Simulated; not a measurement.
# Charge state +1 of Mg_Ga in GaN (F-43m), part 2 of 2

How does the lattice of GaN (F-43m) respond to Mg_Ga at charge +1, and which states lie at the filling edge? The model is a cell of 54 host atoms with 1 Ga taken out and 1 Mg put in.

Plane-wave PAW DFT, r2SCAN and HSE06; relaxation and single points of a defect supercell at fixed charge in a uniform background.

So far: The starting structure; Relaxation, r2SCAN.

### 3. Levels and charges at this geometry

Level of this step: plane-wave PAW DFT, r2SCAN; single point of a supercell at fixed charge in a uniform background; PAW set soft_1.

This run also reports how far each state near the gap is spread, and the spin density at the nuclei.

qp1_M2.semi/input.yaml reads:

```yaml
crystal:
  checkpoint: "../qp1_M2.relax.run"
  host: checkpoint
total_charge: 1
basis:
  ecutwfc: 500
  xc_grid: 2
hamiltonian:
  xc: r2scan
  pseudopotentials: { kind: paw, paw: { folder: soft_1 } }
kpoints:
  mp_grid: { grid: [2, 2, 2], shift: [0.5, 0.5, 0.5] }
magnetization:
  spin_polarized: true
  initial_magnetization: 2
  spin_locking: { lock_magnetization: hard }
scf:
  occupations: { method: fermi_dirac, width: 0.01 }
  max_iter: 80
output:
  forces: true
  charged_corrections:
    epsilon: 6.0
    static_epsilon: 10.56
    defect_position: [0.333333, 0.666667, 0.666667]
  eigenvalues: true
  eigenstates: { localisation: true }
  efg: {}
checkpoint:
  read: "../qp1_M2.relax.run"
  write: "../qp1_M2.semi.run"
  compress: false
  write_wavefunctions: false
  write_every: 100000
```

Launch:

```sh
> dft run input.yaml --threads 32 --pin off --max-ram 84787MiB --backend cuda --events-out ev --progress --plain --runs-dir out --max-vram 78GiB
```

Numbers of over 12 decimals in the logs are rounded to 6 here.

The program printed:

```text
[...]
crystal.checkpoint: the structure is that of <dir>, a `relax` run, at its step 5: its result, under r2scan at a charge of 1 e; 54 atoms read, 0 with a starting moment; crystal.structure_sha256 for this input is
[...]
device memory: the entry about to start is reckoned to put 18.4 GiB on a device that reports 176.5 GiB free (of which the cap on the GPU budget leaves the run 78.0 GiB)
GPU FFT provider: cuFFT
GPU libraries: cuBLAS 13.8.1, cuFFT 12.4.0, cuSOLVER 12.3.2
GPU matrix products: emulated (plane waves: as basis.precision tells), large ones in fixed point in workspaces of 1.00 GiB
Crystal: 54 atoms, lattice volume = 614.353 Å³
Basis set: ecut = 500 eV, 15593 PW (Γ), exchange–correlation on 144×144×144 points (8 copies of the dense FFT grid, shifted against one another)
Bands: 296, of which v1, the nominal top of the filled ones, is band 241 counted from 1 (240 counted from 0)
Symmetry: 1 space group operations
[...]
k-points: 4 of 8 (time reversal used)
[...]
Stability of the state it starts from, as read at its close in the collinear treatment: not read, because the mixer in use, unlike msr1, does not test its closes by its own steps (another_mixer); its run was given moments
Starting moments: Σ|m| = 2 μB on 54 of 54 sites; this step starts from the density that it was given
[...]
GPU buffer pool allocated for 373248 grid points (all kernels)
GPU transforms: local potential and band sums: pruned to the plane-wave sphere, on 72×72×72
[...]
iter 1 solved again at ethr=1.04e-11 eV; its pass at ethr=3.10e-3 eV (dr2=5.01e-8 eV) is discarded
[...]
SCF iter   2: F=-110906.087577 eV  HF=-110906.087577 eV  |Δ(HF+E_count)|=   4.26e-9  Δρ=8.56e-7 (↑7.82e-7 ↓8.56e-7)  dr2=2.06e-8  dr2_τ=8.82e-11  dr2_m=8.52e-11  M=2.000 μB ∫|m|=2.410 μB  Hψ=6497
SCF 1 converged in 2 iterations: F = -110906.087577 eV  dr2 = 2.06e-8
[...]
this state was not tested for a lower state beside it, because the mixer in use, unlike msr1, does not test its closes by its own steps (another_mixer; see scf.mixing.algorithm and scf.lower_state_search)
SCF converged after 2 iterations
Magnetization: 2.0000 μB (242.0000 up, 240.0000 down)
Absolute magnetization: 2.4124 μB (∫|ρ↑−ρ↓|, with the PAW one-centre terms)
[...]
Per-site moments (μB) at R_I (Å): [(0.000813971, 0.803268), (0.029380, 0.802457), (0.000796496, 0.802899), [... 6 left out ...]
Free energy (F): -110906.087577 eV
[...]
Internal energy: -110906.087523 eV  (E = F + TS)
E sigma→0 (E₀):  -110906.087550 eV
Entropy (-TS):   -0.000054 eV (-0.001 meV/atom)
Fermi energy:    9.137963 (↑ 10.680362, ↓ 9.034383) eV
[...]
--- Forces (eV/Å), atoms counted from 1 ---
  atom   1  Ga     0.00058048    -0.00081774    -0.00057813
  atom   2  N      0.00022910     0.00183664     0.00153026
  [... 4 atoms left out ...]
  [... 48 more lines of this table ...]
  max |Σ_I F_I| component: 4.70e-3 eV/Å
--- PAW observables at the nuclei: V_zz in 10²¹ V/m², potentials from the cell's mean, atoms counted from 1 ---
  [...]
--- Charged-cell corrections in eV (Makov–Payne, q = +1.000 e, ε = 6.000 of the electrons, 10.560 with the ions) ---
[...]
E_corr1          = +0.407697  (monopole, q²α_M/2εL)
  F Makov-Payne    = n/a  (the rows are of the electrons' constant alone; dft place-levels tells what screens the charge)
[...]
--- Band table (eV; the first three rows and the last of 8) ---
[...]
```

Elapsed: 5.5 s, on 1 × NVIDIA GB200 with 32 threads of Arm Neoverse V2, shared host; peak memory 2.8 GiB; 78 s of CPU time.

States next to the filling edge at the first k-point, on the run's own zero (eigenstates.tsv). The participation number counts the atoms that a state is spread over, of 54; bands count from 0.

```
spin  band  energy (eV)  occupation  participation  largest share on  share
down   234        8.586        1.00           31.5               N18   0.05
down   235        8.699        1.00           28.0               N12   0.07
down   236        8.699        1.00           28.0               N28   0.07
down   237        8.827        1.00            7.1               N36   0.34
down   238        8.949        1.00           21.6               N34   0.13
down   239        8.949        1.00           21.6               N18   0.14
down   240        9.348        0.00           24.1               N30   0.10
down   241        9.349        0.00           24.1               N18   0.12
down   242       12.256        0.00           52.8                N2   0.02
down   243       13.985        0.00           52.5              Ga37   0.03
down   244       14.054        0.00           50.3              Ga27   0.03
  up   236        8.524        1.00           25.5               N18   0.08
  up   237        8.524        1.00           25.5               N30   0.11
  up   238        8.737        1.00           31.2               N34   0.08
  up   239        8.737        1.00           31.3               N18   0.07
  up   240        9.163        1.00           35.6               N34   0.04
  up   241        9.163        1.00           35.6               N18   0.04
  up   242       12.191        0.00           52.9                N2   0.02
  up   243       13.938        0.00           52.9              Ga37   0.02
  up   244       14.038        0.00           50.7              Ga49   0.03
  up   245       14.042        0.00           50.4              Ga27   0.03
  up   246       14.042        0.00           50.4              Ga11   0.03
```

Under r2SCAN at the first k-point of a 2×2×2 shifted mesh, the highest filled state is spin up, spread over 36 of 54 atoms, and the lowest empty one, 0.19 eV above it, is spin down, spread over 24 of 54 atoms.

The largest moments in the atoms' spheres: N36 0.18, N18 0.15, N34 0.15, N30 0.15, N54 0.10, N24 0.10 μB.

Contact couplings A = (2/3) μ0 ge μB gN μN ρs / (2S h), for each element's most abundant magnetic isotope:

```
atom  isotope  distance from the centre (Å)  contact spin density (e/Å³)  A (MHz)
Ga23     69Ga                          3.19                       -0.679    -54.1
Ga53     69Ga                          3.18                       -0.679    -54.1
Ga31     69Ga                          3.18                       -0.679    -54.1
Ga17     69Ga                          3.19                       -0.604    -48.2
Ga33     69Ga                          3.18                       -0.604    -48.1
Ga29     69Ga                          3.18                       -0.603    -48.1
Ga13     69Ga                          3.19                       -0.592    -47.2
 Ga5     69Ga                          3.19                       -0.592    -47.2
Ga21     69Ga                          3.18                       -0.591    -47.1
Ga51     69Ga                          3.17                       -0.591    -47.1
```

### 4. Single point, HSE06

Exact exchange opens the gap and lessens the self-interaction that spreads bound carriers; this run is a single point, since a relaxation would cost many times more. This run also reports how far each state near the gap is spread, and the spin density at the nuclei.

qp1_M2.hybm/input.yaml, as its differences from qp1_M2.semi/input.yaml of step 3:

```diff
@@ -5,6 +5,6 @@
 basis:
-  ecutwfc: 500
+  ecutwfc: 420
   xc_grid: 2
 hamiltonian:
-  xc: r2scan
+  xc: hse06
   pseudopotentials: { kind: paw, paw: { folder: soft_1 } }
@@ -29,4 +29,3 @@
 checkpoint:
-  read: "../qp1_M2.relax.run"
-  write: "../qp1_M2.semi.run"
+  write: "../qp1_M2.hybm.run"
   compress: false
```

The program printed:

```text
[...]
Crystal: 54 atoms, lattice volume = 614.353 Å³
Basis set: ecut = 420 eV, 12039 PW (Γ), exchange–correlation on 128×128×128 points (8 copies of the dense FFT grid, shifted against one another)
Bands: 296, of which v1, the nominal top of the filled ones, is band 241 counted from 1 (240 counted from 0)
Symmetry: 1 space group operations
[...]
k-points: 4 of 8 (time reversal used)
[...]
Starting moments: Σ|m| = 2 μB on 4 of 54 sites
[...]
SCF iter   2: F=—  HF=-110684.210830 eV  |Δ(HF+E_count)|=    1.73e1  Δρ=2.97e-2 (↑2.97e-2 ↓2.89e-2)  dr2=1.12e1  dr2_m=9.34e-2  M=2.000 μB ∫|m|=2.156 μB  Hψ=5734
[...]
SCF iter  17: F=-110682.322943 eV  HF=-110682.322943 eV  |Δ(HF+E_count)|=   9.84e-8  Δρ=3.51e-6 (↑2.91e-6 ↓3.51e-6)  dr2=8.44e-8  dr2_m=2.14e-8  M=2.000 μB ∫|m|=2.236 μB  Hψ=4534
[...]
Magnetization: 2.0000 μB (242.0000 up, 240.0000 down)
Absolute magnetization: 2.5279 μB (∫|ρ↑−ρ↓|, with the PAW one-centre terms)
[...]
Per-site moments (μB) at R_I (Å): [(0.000136085, 0.803268), (0.016697, 0.802457), (0.000135349, 0.802899), [... 6 left out ...]
Free energy (F): -110693.977351 eV
Frozen-core exchange: fock
[...]
Internal energy: -110693.977351 eV  (E = F + TS)
E sigma→0 (E₀):  -110693.977351 eV
Entropy (-TS):   -0.000000 eV (-0.000 meV/atom)
Fermi energy:    8.716895 (↑ 10.536355, ↓ 8.682780) eV
[...]
--- Forces (eV/Å), atoms counted from 1 ---
  atom   1  Ga     0.04291521    -0.00528621    -0.00503793
  atom   2  N     -0.02109169     0.03664247     0.03638588
  [... 4 atoms left out ...]
  [... 48 more lines of this table ...]
  max |Σ_I F_I| component: 9.20e-6 eV/Å
[...]
E_corr1          = +0.407697  (monopole, q²α_M/2εL)
[...]
--- Band table (eV; the first three rows and the last of 8) ---
[...]
```

It took 42 s on 1 × NVIDIA GB200 with 32 threads; peak memory 4.2 GiB.

Reading the cycles: dr2 is the Hartree energy of the density residual (eV), the measure of convergence; HF is the Harris–Foulkes estimate of the energy, which meets the free energy F at convergence.

Under HSE06 at a 2×2×2 shifted mesh the largest force component on this structure is 0.27 eV/Å, so it isn't at rest in these settings.

Under HSE06 at the first k-point of a 2×2×2 shifted mesh, the highest filled state is spin up, spread over 33 of 54 atoms, and the lowest empty one, 0.42 eV above it, is spin down, spread over 15 of 54 atoms.

The largest moments in the atoms' spheres: N36 0.23, N18 0.21, N34 0.21, N30 0.21, N54 0.11, N24 0.11 μB.

Contact couplings A = (2/3) μ0 ge μB gN μN ρs / (2S h), for each element's most abundant magnetic isotope:

```
atom  isotope  distance from the centre (Å)  contact spin density (e/Å³)  A (MHz)
Ga53     69Ga                          3.18                       -0.776    -61.8
Ga23     69Ga                          3.19                       -0.776    -61.8
Ga31     69Ga                          3.18                       -0.775    -61.8
Ga13     69Ga                          3.19                       -0.727    -58.0
 Ga5     69Ga                          3.19                       -0.727    -58.0
```

From the caveats of place-levels on the HSE06 run of this state at a 2×2×2 shifted mesh, each cut to its opening words:

- charge +1 (2 μB): how wide its charge is, is not read beside other atoms or cores, and a band state would take no correction
- charge +1 (2 μB): a band-filling correction moves a carrier to the host's band edge, which changes its energy by -0.006 eV
- charge +1 (2 μB): its alignment with the host at atomic sites is doubtful: the mean over the far sites moves by -0.2639 eV from their farther parts to their nearer, more than [...]
- charge +1 (2 μB): the host's ions (past the first shell or, of a walk that freed a part, those that it held) aren't shown at rest: they stand up to 0.006 Å off their sites, 0.10 [...]
- charge +1 (2 μB): it set out from the moments of a save, which an earlier run chose
- charge +1 (2 μB): flagged: stability check not made

### 5. Results

| Quantity | Value |
| --- | --- |
| charge | +1 |
| total moment | 2.00 μB, locked in the input |
| energy gained in the first finished relaxation of this state as set up | 1.53 eV, from the randomly displaced start |
| largest displacement from the ideal sites (r2SCAN) | 0.10 Å |
| neighbours of Mg35 (r2SCAN) | N 2.04, N 2.04, N 2.04, N 2.05, Ga 3.18, Ga 3.18, Ga 3.18, Ga 3.18, Ga 3.18, Ga 3.18, Ga 3.18, Ga 3.18, Ga 3.18, Ga 3.18 Å |
| move of Mg35 off its site | 0.00 Å |
| highest filled state at the first k-point (r2SCAN, 2×2×2 shifted mesh) | spin up, spread over 36 of 54 atoms |
| lowest empty state at the first k-point (r2SCAN, 2×2×2 shifted mesh) | 0.19 eV above it, spin down, spread over 24 of 54 atoms |
| largest moment in an atom's sphere (r2SCAN, 2×2×2 shifted mesh) | 0.18 μB on N36, 2.0 Å from the centre |
| highest filled state at the first k-point (HSE06, 2×2×2 shifted mesh) | spin up, spread over 33 of 54 atoms |
| lowest empty state at the first k-point (HSE06, 2×2×2 shifted mesh) | 0.42 eV above it, spin down, spread over 15 of 54 atoms |
| largest moment in an atom's sphere (HSE06, 2×2×2 shifted mesh) | 0.23 μB on N36, 2.0 Å from the centre |

What this shows: At charge +1 the cell relaxes by 1.53 eV from its start (a figure that depends in part on that start) in its first finished relaxation; after the last one (r2SCAN) atoms stand up to 0.10 Å from the ideal sites; at the first k-point (r2SCAN, 2×2×2 shifted mesh) the highest filled state is spread over 36 of 54 atoms and the lowest empty one lies 0.19 eV above it. place-levels (HSE06) holds charge +1 at 2 μB (lowest) and 0 μB (0.04 eV over the lowest), and puts (+1/0) at -0.13 eV (with band filling) above the valence top, with a gap of 3.00 eV. The energy fell by 1.527 eV from the randomly displaced start; against the sites as typed, N36 ends farthest off, by 0.10 Å, once the mean shift is taken out. Under r2SCAN the spin or a carrier reads as spread out; as far as it is, those hyperfine couplings shrink as the cell grows and aren't those of a centre alone. Under HSE06 at a 2×2×2 shifted mesh, the place-levels run that reads this state adds a band-filling term of -0.01 eV, which it does where it finds carriers beyond a band edge of the host. Under HSE06 the spin or a carrier reads as spread out; as far as it is, those hyperfine couplings shrink as the cell grows and aren't those of a centre alone. What this leaves open (r2SCAN results): r2SCAN makes the gap too small and tends to spread out bound carriers.

[Logs are printed without paths, hosts, clocks, repeated set-up lines and the standing remarks that a program may print on its own settings, such as how far it seeks lower states.]

[Hosts, paths, dates, database ids (printed as entryN), source tags and the programs' standing remarks are cut or masked in the printed files.]

[A defect's name tells the site on which it was built; relaxed atoms can leave that site.]

[For some hosts the program warned that the k-mesh of the response run may be too coarse for force constants and the static dielectric constant; such warnings are not shown here.]
